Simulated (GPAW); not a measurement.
# Quasiparticle gap of PbI2 (P-3m1) in GPAW

Wanted: ground state, empty states, screening and self-energy for PbI2 (P-3m1).

Calculated with GPAW 26.7.0; PBE and many-body steps on it, plane waves.

## 1. Set-up

The structure is trigonal, space group P-3m1 (No. 164). The conventional cell has a = 4.555 Å, b = 4.555 Å, c = 6.977 Å, α = 90.00°, β = 90.00°, γ = 120.00°. Pb has 6 I at 3.21 Å nearest. Nearest to I lie 3 Pb at 3.21 Å. Farther neighbours and most contacts between anions are not listed.

Structure file:

```
Pb I
1.0
     4.55500    0.00000    0.00000
    -2.27750    3.94475    0.00000
     0.00000    0.00000    6.97700
Pb I
1 2
Direct
  0.00000 0.00000 0.00000
  0.33333 0.66667 0.26500
  0.66667 0.33333 0.73500
```

The cell and positions come from the Crystallography Open Database and are kept as given unless a step says otherwise. Spin-orbit coupling is left out unless a step names it.

## 2. Ground state

This step: GPAW 26.7.0; DFT, PBE, plane waves, PAW.

The ground-state density comes first.

The input, run.py:

```python
import json
import numpy as np
from gpaw.mpi import world
from ase import Atoms
from gpaw import GPAW, PW, FermiDirac

atoms = Atoms(['Pb', 'I', 'I'],
    cell=[[4.5550000000, 0.0000000000, 0.0000000000],
      [-2.2775000000, 3.9447457142, 0.0000000000],
      [0.0000000000, 0.0000000000, 6.9770000000]],
    scaled_positions=[[0.0000000000, 0.0000000000, 0.0000000000],
      [0.3333333333, 0.6666666667, 0.2650000000],
      [0.6666666667, 0.3333333333, 0.7350000000]],
    pbc=(True, True, True))
calc = GPAW(mode=PW(450),
    xc='PBE',
    kpts={'size': (6, 6, 4), 'gamma': True},
    occupations=FermiDirac(0.001),
    nbands=-7,
    convergence={'density': 1e-6, 'bands': -3},
    maxiter=100,
    txt='gs.txt')
atoms.calc = calc
res = {'energy': atoms.get_potential_energy()}
kpts = calc.get_ibz_k_points()
res['kpts'] = kpts
res['eigenvalues'] = [calc.get_eigenvalues(kpt=k) for k in range(len(kpts))]
res['n_electrons'] = calc.get_number_of_electrons()
calc.write('gs.gpw')

if world.rank == 0:
    with open('result.json', 'w') as f:
        json.dump(res, f, default=lambda x: x.tolist())
```

Command:

```console
$ mpirun -n 4 gpaw python run.py
```

Numbers of over 12 decimals in the logs are rounded to 6 here.

Log:

```text
__  _  _
 | _ |_)|_||  |
 |__||  | ||/\| - 26.7.0

Input parameters:
  mode=PW(ecut=450.000000),
  convergence={'density': 1e-06, 'bands': -3},
  kpts=MonkhorstPack(size=(6, 6, 4), gamma=True),
  maxiter=100,
  nbands=-7,
  occupations=Occupations(name='fermi-dirac', width=0.001, fixmagmom=False),
  xc=XC(name='PBE')
  [... matrices ...]
Diagonalizing LCAO Hamiltonian
Converting LCAO to pw mode

             I

         I

       Pb

Atoms  # Å, Bohr magnetons
|   | symbol |         x |        y |        z |    initial magnetic moments |
| 0 |     Pb |  0.000000 | 0.000000 | 0.000000 | ( 0.0000,  0.0000,  0.0000) |
| 1 |      I | -0.000000 | 2.629830 | 1.848905 | ( 0.0000,  0.0000,  0.0000) |
| 2 |      I |  2.277500 | 1.314915 | 5.128095 | ( 0.0000,  0.0000,  0.0000) |

Unit cell  # Å
| periodic |         x |        y |        z |  lengths |     angles |
|      yes |  4.555000 | 0.000000 | 0.000000 | 4.555000 |  90.000000 |
|      yes | -2.277500 | 3.944746 | 0.000000 | 4.555000 |  90.000000 |
|      yes |  0.000000 | 0.000000 | 6.977000 | 6.977000 | 120.000000 |

Number of symmetries: 12
Symmetry operations  # r_c * U_cc + t_c -> r_c
|    | kind |            matrix            |
|  0 |  σ   |  1, 1, 0,  0,-1, 0,  0, 0, 1 |
|  1 |  S6  |  1, 1, 0, -1, 0, 0,  0, 0,-1 |
|  2 |  E   |  1, 0, 0,  0, 1, 0,  0, 0, 1 |
|  3 |  C2  |  1, 0, 0, -1,-1, 0,  0, 0,-1 |
|  4 |  C2  |  0, 1, 0,  1, 0, 0,  0, 0,-1 |
|  5 |  C3  |  0, 1, 0, -1,-1, 0,  0, 0, 1 |
|  6 |  S6  |  0,-1, 0,  1, 1, 0,  0, 0,-1 |
|  7 |  σ   |  0,-1, 0, -1, 0, 0,  0, 0, 1 |
|  8 |  σ   | -1, 0, 0,  1, 1, 0,  0, 0, 1 |
|  9 |  i   | -1, 0, 0,  0,-1, 0,  0, 0,-1 |
| 10 |  C3  | -1,-1, 0,  1, 0, 0,  0, 0, 1 |
| 11 |  C2  | -1,-1, 0,  0, 1, 0,  0, 0,-1 |

BZ-sampling:
  Number of BZ points: 144
  Number of IBZ points: 24

  Monkhorst-Pack size: [6, 6, 4]
  Monkhorst-Pack shift: [0.083333, 0.083333, 0.125]

K-points  # in reciprocal-cell coordinates
|     |                                coordinates |     weight |
|   0 | (  0.00000000,   0.00000000,   0.00000000) | 0.00694444 |
|   1 | (  0.00000000,   0.00000000,   0.25000000) | 0.01388889 |
|   2 | (  0.00000000,   0.00000000,   0.50000000) | 0.00694444 |
|   3 | (  0.16666667,   0.00000000,  -0.25000000) | 0.04166667 |
|   4 | (  0.16666667,   0.00000000,   0.00000000) | 0.04166667 |
|   5 | (  0.16666667,   0.00000000,   0.25000000) | 0.04166667 |
|   6 | (  0.16666667,   0.00000000,   0.50000000) | 0.04166667 |
|   7 | (  0.33333333,  -0.16666667,   0.00000000) | 0.04166667 |
|   8 | (  0.33333333,  -0.16666667,   0.25000000) | 0.08333333 |
|   9 | (  0.33333333,  -0.16666667,   0.50000000) | 0.04166667 |
| ... |                                            |            |
|  23 | (  0.50000000,   0.50000000,   0.50000000) | 0.02083333 |

Plane wave coefficients: 2742
Cutoff: 450.000000 eV

Spin-components: 1 (collinear spins)
Bands:           21
Projectors:      16
Spin-degeneracy: 2
Datatype:        complex128

  Storage: CPU
  Wave functions: 21_635_712 bytes (5_408_928 per core)
  Projectors: 23_696_256 bytes (5_924_064 per core)
  [... matrices ...]
Parallelization:
  kpt:    4
  domain: 1
  band:   1

Density:
  Valence electrons: 28.0
  Components: 1
  Grid points: [24 24 35]
  Charge: 0.0  # |e|

Potential:
  Grid points: [24 24 35]

species:
  Pb:
    name:    Lead
    Z:       82.0
    valence: 14
    core:    68
    charge:  0.0  # [|e|]
    compensation charges:
      type: gauss
      rc: 0.38  # [Å]
      lmax: 2
    cutoffs:
      filter: 2.36  # [Å]
      core: 2.43  # [Å]
    projectors
    | kind |    occ | energy [eV] | rcut [Å] |
    |   6s |  2.000 |     -11.969 |    1.259 |
    |   6p |  2.000 |      -3.506 |    1.275 |
    |   5d | 10.000 |     -21.211 |    1.217 |
    |    s |        |      15.243 |    1.259 |
    |    p |        |      23.705 |    1.275 |
    |    d |        |       6.001 |    1.217 |

    Using partial waves for Pb as LCAO basis

  I:
    name:    Iodine
    Z:       53.0
    valence: 7
    core:    46
    charge:  0.0  # [|e|]
    compensation charges:
      type: gauss
      rc: 0.37  # [Å]
      lmax: 2
    cutoffs:
      filter: 2.06  # [Å]
      core: 2.90  # [Å]
    projectors
    | kind |    occ | energy [eV] | rcut [Å] |
    |   5s |  2.000 |     -17.382 |    1.164 |
    |   5p |  5.000 |      -7.088 |    1.164 |
    |    s |        |       9.829 |    1.164 |
    |    p |        |      20.123 |    1.164 |
    |    d |        |       0.000 |    1.164 |

    Using partial waves for I as LCAO basis

Reference energy: -954356.054697  # eV

eigensolver:
  PPCG
  Converge bands: -3
  niter=2

density mixing:
  MSR1-Mixer
  Pratt-step length: 0.05
  Maximum mixing coefficient: 0.75
  Old densities: 10
  SVD Regularization: 0.005
  Good broyden scale: 1.0
  Trust region scale: 1.0
  Backstep threshold: 4.0
  History deletion threshold: 6.0
  Fourier metric: weight=20.0, sigma=0.015

occupation numbers:
  Fermi-Dirac:
    width: 0.0010  # eV

poisson solver:
  ecut: 3600.000000  # eV

xc functional:
  name: PBE with 2 nearest neighbor stencil

Initialization done in: 0.990 s

convergence criteria:
- Maximum integral of absolute [dens]ity change: 1e-06 electrons / valence electron
- Maximum [total energy] change in last 3 cyles: 0.0005 eV / valence electron
- Maximum integral of absolute [eigenst]ate change: 4e-08 eV^2 / valence electron
maximum number of iterations: 100

SCF iterations
|iter     |     time |      energy | eigst |  dens |
|iter:   1|  |   -8.882333 | +1.17 |       |
|iter:   2|  |   -8.840514 | -0.12 | -1.37 |
|iter:   3|  |   -8.720081 | -0.98 | -1.42 |
|iter:   4|  |   -8.721297 | -2.60 | -1.91 |
|iter:   5|  |   -8.722310c| -3.95 | -2.39 |
|iter:   6|  |   -8.722326c| -5.30 | -3.36 |
|iter:   7|  |   -8.722328c| -6.46 | -3.82 |
|iter:   8|  |   -8.722329c| -7.25 | -4.21 |
|iter:   9|  |   -8.722329c| -7.58c| -4.69 |
|iter:  10|  |   -8.722329c| -8.27c| -5.61 |
|iter:  11|  |   -8.722329c| -8.61c| -6.13c|

Converged in 11 steps
SCF loop duration: 6.613 s (0.601 s/step)
Energy contributions relative to reference atoms: (reference = -954356.054697)
  [... matrices ...]
Energy contributions:
  Kinetic:          24.680389
  Coulomb:         -24.802916
  Zero:             -0.041166
  External:          0.000000
  Xc:               -8.558636
  Entropy:          -0.000000
  Spinorbit:         0.000000
  ----------------------------
  Free energy:      -8.722329
  Extrapolated:     -8.722329

dipole moment: (-9.638338, -16.694090, -29.526534)  # |e|*Ang

Fermi level: 4.027
Eigenvalues  # (at kpt = [0.000, 0.000, 0.000])
| band index |      eig [eV] | occ [0-2] |
|          0 |       -13.407 |     2.000 |
|        ... |               |           |
|          6 |        -8.756 |     2.000 |
|          7 |        -4.129 |     2.000 |
|          8 |         1.559 |     2.000 |
|          9 |         1.665 |     2.000 |
|         10 |         1.665 |     2.000 |
|         11 |         1.761 |     2.000 |
|         12 |         1.761 |     2.000 |
|         13 |         1.986 |     2.000 |
|         14 |         5.152 |     0.000 |
|         15 |         6.051 |     0.000 |
|         16 |         6.051 |     0.000 |
|         17 |         9.149 |     0.000 |
|         18 |        10.217 |     0.000 |
|         19 |        10.615 |     0.000 |
|         20 |        10.645 |     0.000 |

Gap: 2.196 eV
Transition (v -> c):
  (s=0, k=2, n=13, [0.00, 0.00, 0.50]) -> (s=0, k=2, n=14, [0.00, 0.00, 0.50])
No difference between direct/indirect transitions
# Writing to gs.gpw (mode='')
  [... matrices ...]
```

It took 9.5 s on 4 MPI ranks of Arm Neoverse V1, shared host; peak memory 0.7 GiB; 37 s of CPU time.

Numbers from this step:

```yaml
total_energy: -8.722 eV
gap: 2.196 eV
k_of_the_valence_top: 0, 0, 0.5
k_of_the_conduction_bottom: 0, 0, 0.5
least_direct_gap: 2.196 eV
```

The gap is direct, at (0.000, 0.000, 0.500).

## 3. Empty states on the mesh, 3×3×2 mesh, 431 bands

The sums over transitions need many empty states on a uniform mesh; this step solves for them.

The input, run.py:

```python
import json
import numpy as np
from gpaw.mpi import world
from gpaw import GPAW

calc = GPAW('gs.gpw').fixed_density(kpts={'size': (3, 3, 2), 'gamma': True},
    parallel={'domain': 1, 'band': 1},
    txt='nscf.txt')
calc.diagonalize_full_hamiltonian(nbands=431)
calc.write('full.gpw', mode='all')
res = {}
kpts = calc.get_ibz_k_points()
res['kpts'] = kpts
res['eigenvalues'] = [calc.get_eigenvalues(kpt=k) for k in range(len(kpts))]
res['n_electrons'] = calc.get_number_of_electrons()

if world.rank == 0:
    with open('result.json', 'w') as f:
        json.dump(res, f, default=lambda x: x.tolist())
```

Command:

```console
$ mpirun -n 4 gpaw python run.py
```

Log:

```text
Diagonalizing LCAO Hamiltonian
Converting LCAO to pw mode
convergence criteria:
- Maximum integral of absolute [eigenst]ate change: 4e-08 eV^2 / valence electron
maximum number of iterations: 100

SCF iterations
|iter     |     time |      energy | eigst |  dens |
|iter:   1|  |             | +1.07 |       |
|iter:   2|  |             | -0.03 |       |
|iter:   3|  |             | -1.09 |       |
[...]
|iter:   9|  |             | -6.23 |       |
|iter:  10|  |             | -6.96 |       |
|iter:  11|  |             | -7.61c|       |
SCF steps: 11
  __  _  _
 | _ |_)|_||  |
 |__||  | ||/\| - 26.7.0

Input parameters:
  mode=PW(ecut=450.000000),
  convergence={'density': 1e-06, 'bands': -3},
  gpts=array([24, 24, 35]),
  kpts=MonkhorstPack(size=(3, 3, 2), gamma=True),
  maxiter=100,
  nbands=21,
  occupations=Occupations(name='fermi-dirac', width=0.001, fixmagmom=False),
  parallel={'domain': 1, 'band': 1},
  xc=XC(name='PBE')
Matrix size: 2683x2683
# Writing to full.gpw (mode='all')
  [... matrices ...]

timing:  # [seconds]
  Total: 40.882  # ━━━━━━━━━━━━━━━━━━━━━━━━━━━━━━━━━━━━━━━━━━━━━━━━━━━━━━━━━━
```

Run time: 45 s. Hardware: 4 MPI ranks; peak memory 2.6 GiB.

Numbers from this step:

| Quantity | Value |
| --- | --- |
| gap | 2.196 eV |
| k of the valence top | 0, 0, 0.5 |
| k of the conduction bottom | 0, 0, 0.5 |
| least direct gap | 2.196 eV |
| k points computed | 6 |
| lowest point of the top converged band, above the valence top | 122.2808 eV |

On this mesh the gap is 2.196 eV.

## 4. Screening and self-energy, 3×3×2 mesh, 196 bands, screening to 78 eV

Now the one-shot GW correction: screening in the RPA, then the self-energy of the levels asked for.

This step: G0W0 on PBE, plane waves, PAW.

The input, run.py:

```python
import json
import numpy as np
from gpaw.mpi import world
from gpaw.response.g0w0 import G0W0

gw = G0W0('full.gpw',
    filename='gw',
    kpts=[0, 1],
    bands=(12, 16),
    ecut=78,
    nbands=196,
    integrate_gamma='WS',
    ppa=True)
gw.calculate()
res = {mode: {k: v for k, v in r.items() if k != 'sigma_eskwn'}
       for mode, r in gw.all_results.items()}

if world.rank == 0:
    with open('result.json', 'w') as f:
        json.dump(res, f, default=lambda x: x.tolist())
```

Command:

```console
$ mpirun -n 4 gpaw python run.py
```

Log:

```text
Using integrator: PointIntegrator
FrequencyGridDescriptor(from 0.000+0.000j to 0.000+27.211j eV, 2 points)
Nonperiodic BCs:  [False False False]
Using integrator: PointIntegrator
FrequencyGridDescriptor(from 0.000+0.000j to 0.000+27.211j eV, 2 points)
Nonperiodic BCs:  [False False False]
  ___  _ _ _
 |   || | | |
 | | || | | |
 |__ ||_____|
 |___|

BZ k-points: Symmetries present (total): 12

  [... matrices ...]
18 k-points: 3 x 3 x 2 Monkhorst-Pack grid + [0.000000,0.000000,1/4]
6 k-points in the irreducible part of the Brillouin zone
       k-points in crystal coordinates                weights
   0:     0.00000000    0.00000000    0.00000000          1/18
   1:     0.00000000    0.00000000    0.50000000          1/18
   2:     0.33333333    0.00000000    0.00000000          6/18
   3:     0.33333333    0.00000000    0.50000000          6/18
   4:     0.33333333    0.33333333    0.00000000          2/18
   5:     0.33333333    0.33333333    0.50000000          2/18

Distributing spins, k-points and bands (1 x 2 x 4) over 4 processes
Number of blocks: 1

Quasi particle states:
k-points (IBZ indices): [0, 1]
Band range: (12, 16)
  [... matrices ...]
Computational parameters:
Plane wave cut-off: 78 eV
Number of bands: 196
Coulomb cutoff: None
Broadening: 0.1 eV

fxc modes: GW
Kernel: RPA
Using Godby-Needs plasmon-pole approximation:
  Fitting energy: i*E0, E0 = 1.000 Hartree
Summing all q:

Calculating screened Coulomb potential
No Coulomb truncation
FrequencyGridDescriptor(from 0.000+0.000j to 0.000+27.211j eV, 2 points)
Removing empty qpoint cache files...

Calculating chi0 body with:
    Ground state adapter containing:
    Number of spins: 1
    Number of kpoints: 18
    Number of irreducible kpoints: 6
    Number of completely occupied states: 14
    Number of partially occupied states: 14
    Occupied states memory: 4.306640625 M / cpu

    Linear response parametrization:
    q_c: [0.0, 0.0, 0.0]
    Number of frequency points: 2
    Planewave cutoff: 78.0
    Number of bands: 196
    Number of planewaves: 185
    Broadening (eta): 1e-06
    comm.size: 4
    kncomm.size: 4
    blockcomm.size: 1

    Memory estimate of potentially large arrays:
        chi0_wGG: 1.044464 M / cpu
Integrating chi0 body.

Symmetries of q_c:
    Direct symmetries (Uq -> q): 12
    Indirect symmetries (TUq -> q): 0
In total 12 allowed symmetries.

  [... matrices ...]
6 groups of equivalent kpoints. 66.666667% reduction.

Integral kind: response function
Integrating chi0 head and wings.

Symmetries of q_c:
    Direct symmetries (Uq -> q): 12
    Indirect symmetries (TUq -> q): 0
In total 12 allowed symmetries.

  [... matrices ...]
6 groups of equivalent kpoints. 66.666667% reduction.

Integral kind: response function wings

Calculating chi0 body with:
    Ground state adapter containing:
    Number of spins: 1
    Number of kpoints: 18
    Number of irreducible kpoints: 6
    Number of completely occupied states: 14
    Number of partially occupied states: 14
    Occupied states memory: 4.306640625 M / cpu

[... the further q-points ...]

Results:
f:      Occupation numbers
eps:     KS-eigenvalues [eV]
vxc:     KS vxc [eV]
exx:     Exact exchange [eV]
sigma:   Self-energies [eV]
dsigma:  Self-energy derivatives
Z:       Renormalization factors
qp:      QP-energies [eV]

k-point 0 (0): (0.000, 0.000, 0.000)                GW
band       f     eps     vxc     exx   sigma  dsigma       Z      qp
                                                                   GW
  12   1.000   1.761 -14.513 -17.404   2.013  -0.275   0.785   1.072
  13   1.000   1.986 -14.620 -17.272   1.906  -0.272   0.786   1.400
  14   0.000   5.152 -11.101  -7.430  -3.247  -0.232   0.812   5.497
  15   0.000   6.051 -12.349  -8.495  -3.282  -0.238   0.807   6.513

k-point 1 (1): (0.000, 0.000, 0.500)                GW
band       f     eps     vxc     exx   sigma  dsigma       Z      qp
                                                                   GW
  12   1.000   1.938 -14.719 -17.519   1.958  -0.272   0.786   1.276
  13   1.000   2.718 -15.313 -17.210   1.337  -0.257   0.796   2.273
  14   0.000   4.914 -10.973  -7.298  -3.267  -0.227   0.815   5.247
  15   0.000   5.860 -12.015  -8.253  -3.237  -0.236   0.809   6.285
```

Wall time 33 s (4 MPI ranks); peak memory 1.5 GiB.

Numbers from this step:

* G0W0 gap on the points computed: 2.975 eV
* least direct G0W0 gap on the computed points: 2.975 eV
* Z at the valence top: 0.7958
* Z at the conduction bottom: 0.8148
* starting gap on the mesh: 2.196 eV
* k of the valence top: 0, 0, 0.5
* k of the conduction bottom: 0, 0, 0.5

The gap on the mesh goes from 2.20 eV to 2.97 eV, a correction of +0.78 eV.

Limits: finite bands, cutoff and mesh; no spin-orbit coupling; coarse k mesh. v1 is the top filled band, c1 the lowest empty one. Levels before and after the correction, in eV, zero at the valence-band top of each column:

|  | conduction bottom | valence top |
| --- | --- | --- |
| Kohn-Sham | 2.20 | 0.00 |
| G0W0 | 2.97 | 0.00 |

|  | level | energy (eV) |
| --- | --- | --- |
| Kohn-Sham | (0 0 0.5) v2 | -0.779 |
| Kohn-Sham | (0 0 0.5) v1 | 0.000 |
| Kohn-Sham | (0 0 0.5) c1 | 2.196 |
| Kohn-Sham | (0 0 0.5) c2 | 3.143 |
| G0W0 | (0 0 0.5) v2 | -0.996 |
| G0W0 | (0 0 0.5) v1 | 0.000 |
| G0W0 | (0 0 0.5) c1 | 2.975 |
| G0W0 | (0 0 0.5) c2 | 4.012 |

## 5. Where the time went

Times are wall times on 4 MPI ranks of Arm Neoverse V1, shared host, good to a factor of about two.

| step | time | share | memory (GiB) |
| --- | --- | --- | --- |
| ground state | 9.5 s | 11 % | 0.7 |
| empty states on the mesh | 45 s | 52 % | 2.6 |
| screening and self-energy | 33 s | 37 % | 1.5 |

## 6. Outcome

| Quantity | Value |
| --- | --- |
| PBE gap | 2.20 eV, direct |
| G0W0 gap on the mesh | 2.97 eV |
| GW settings | 3×3×2 mesh, 196 bands, screening to 78 eV, Godby-Needs plasmon pole |
| known limits | not at the basis limit; no spin-orbit coupling; coarse k mesh |

G0W0 moves the gap on the mesh from 2.20 eV to 2.97 eV (+0.78 eV), with Z of 0.80 and 0.81 at the edges. Only 2 of the mesh's irreducible points were corrected, so a valley elsewhere could overtake. Bands and cutoff are finite, so the gap is not at the basis limit. The miss can reach some tenths of an eV and take either sign; the mesh is an error of its own. These stock PAW sets were not made for GW; the filled d or f shell of I lies in the frozen core, which bears on start and correction. In the G0W0 run levels were corrected at 2 k points alone, so a gap called «on the mesh» is the least over those, and an edge elsewhere would be missed. The 3×3×2 mesh is coarse for this cell, which bears on the long-range parts of exchange and screening. Where an edge is built on 6p states of lead, bismuth or thallium, scalar-relativistic gaps usually stand too wide, by a few tenths to over one eV. The many-body steps are scalar-relativistic: spin-orbit coupling is not in them.

[Paths, hosts, dates, memory and timing lines, banners, echoed tables and standing remarks are left out of the program output.]

[Logs are printed without paths, hosts, clocks, repeated set-up lines and the standing remarks that a program may print on its own settings, such as how far it seeks lower states.]

[Runs of the session that timed out or met a known fault of the program may be left out.]

[Hosts, paths, dates, database ids (printed as entryN), source tags and the programs' standing remarks are cut or masked in the printed files.]
